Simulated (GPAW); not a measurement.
RbBr (Fm-3m), treated twice.

The database entry behind the starting cell differs from later determinations by our own check (about 0.5 % short), so it need not match the best structure at ambient conditions.

```cif
data_structure
_symmetry_space_group_name_H-M 'P 1'
_symmetry_Int_Tables_number 1
_cell_length_a 4.8465
_cell_length_b 4.8465
_cell_length_c 4.8465
_cell_angle_alpha 60.000
_cell_angle_beta 60.000
_cell_angle_gamma 60.000
_cell_volume 80.50
loop_
_atom_site_label
_atom_site_type_symbol
_atom_site_fract_x
_atom_site_fract_y
_atom_site_fract_z
_atom_site_occupancy
Rb1 Rb 0.00000 0.00000 0.00000 1
Br2 Br 0.50000 0.50000 0.50000 1
```

The cell and positions come from the Crystallography Open Database and are kept as given unless a step says otherwise.

The first (GPAW, G0W0 on PBE, PAW, 4×4×4 mesh, 130 bands, screening to 80 eV, Godby-Needs plasmon pole) moved the gap on the mesh from 4.37 eV to 6.67 eV.

Question: What gap does the second give (GPAW, G0W0 on PBE, PAW, 4×4×4 mesh, 130 bands, screening to 80 eV, multipole)?

6.68 eV, that is +0.01 eV from the first. These two treatments agree here; that need not hold for other pole counts or grids.

These stock PAW sets were not made for GW; the filled d or f shell of Br lies in the frozen core, which bears on start and correction.

In the G0W0 run levels were corrected at 1 k point alone, so a gap called «on the mesh» is the least over those, and an edge elsewhere would be missed.

Wall times in the study that this comes from, which may hold more runs than are used here (GPAW, PBE, RbBr, 2 atoms, k-mesh 4×4×4, cutoff 450 eV), all on 4 MPI ranks of Arm Neoverse V1, shared host:

| run | bands | screening cutoff | frequencies | wall time |
| --- | --- | --- | --- | --- |
| states at fixed density | 140 | – | – | 16 s |
| G0W0 | 130 | 80 eV | plasmon pole | 27 s |
| G0W0 | 130 | 80 eV | – | 36 s |

Each time is that of one step. Some steps read the files of earlier runs, which need not all be listed here.

[Paths, hosts, dates, memory and timing lines, banners, echoed tables and standing remarks are left out of the program output.]

[Logs are printed without paths, hosts, clocks, repeated set-up lines and the standing remarks that a program may print on its own settings, such as how far it seeks lower states.]

[Runs of the session that timed out or met a known fault of the program may be left out.]

[Hosts, paths, dates, database ids (printed as entryN), source tags and the programs' standing remarks are cut or masked in the printed files.]
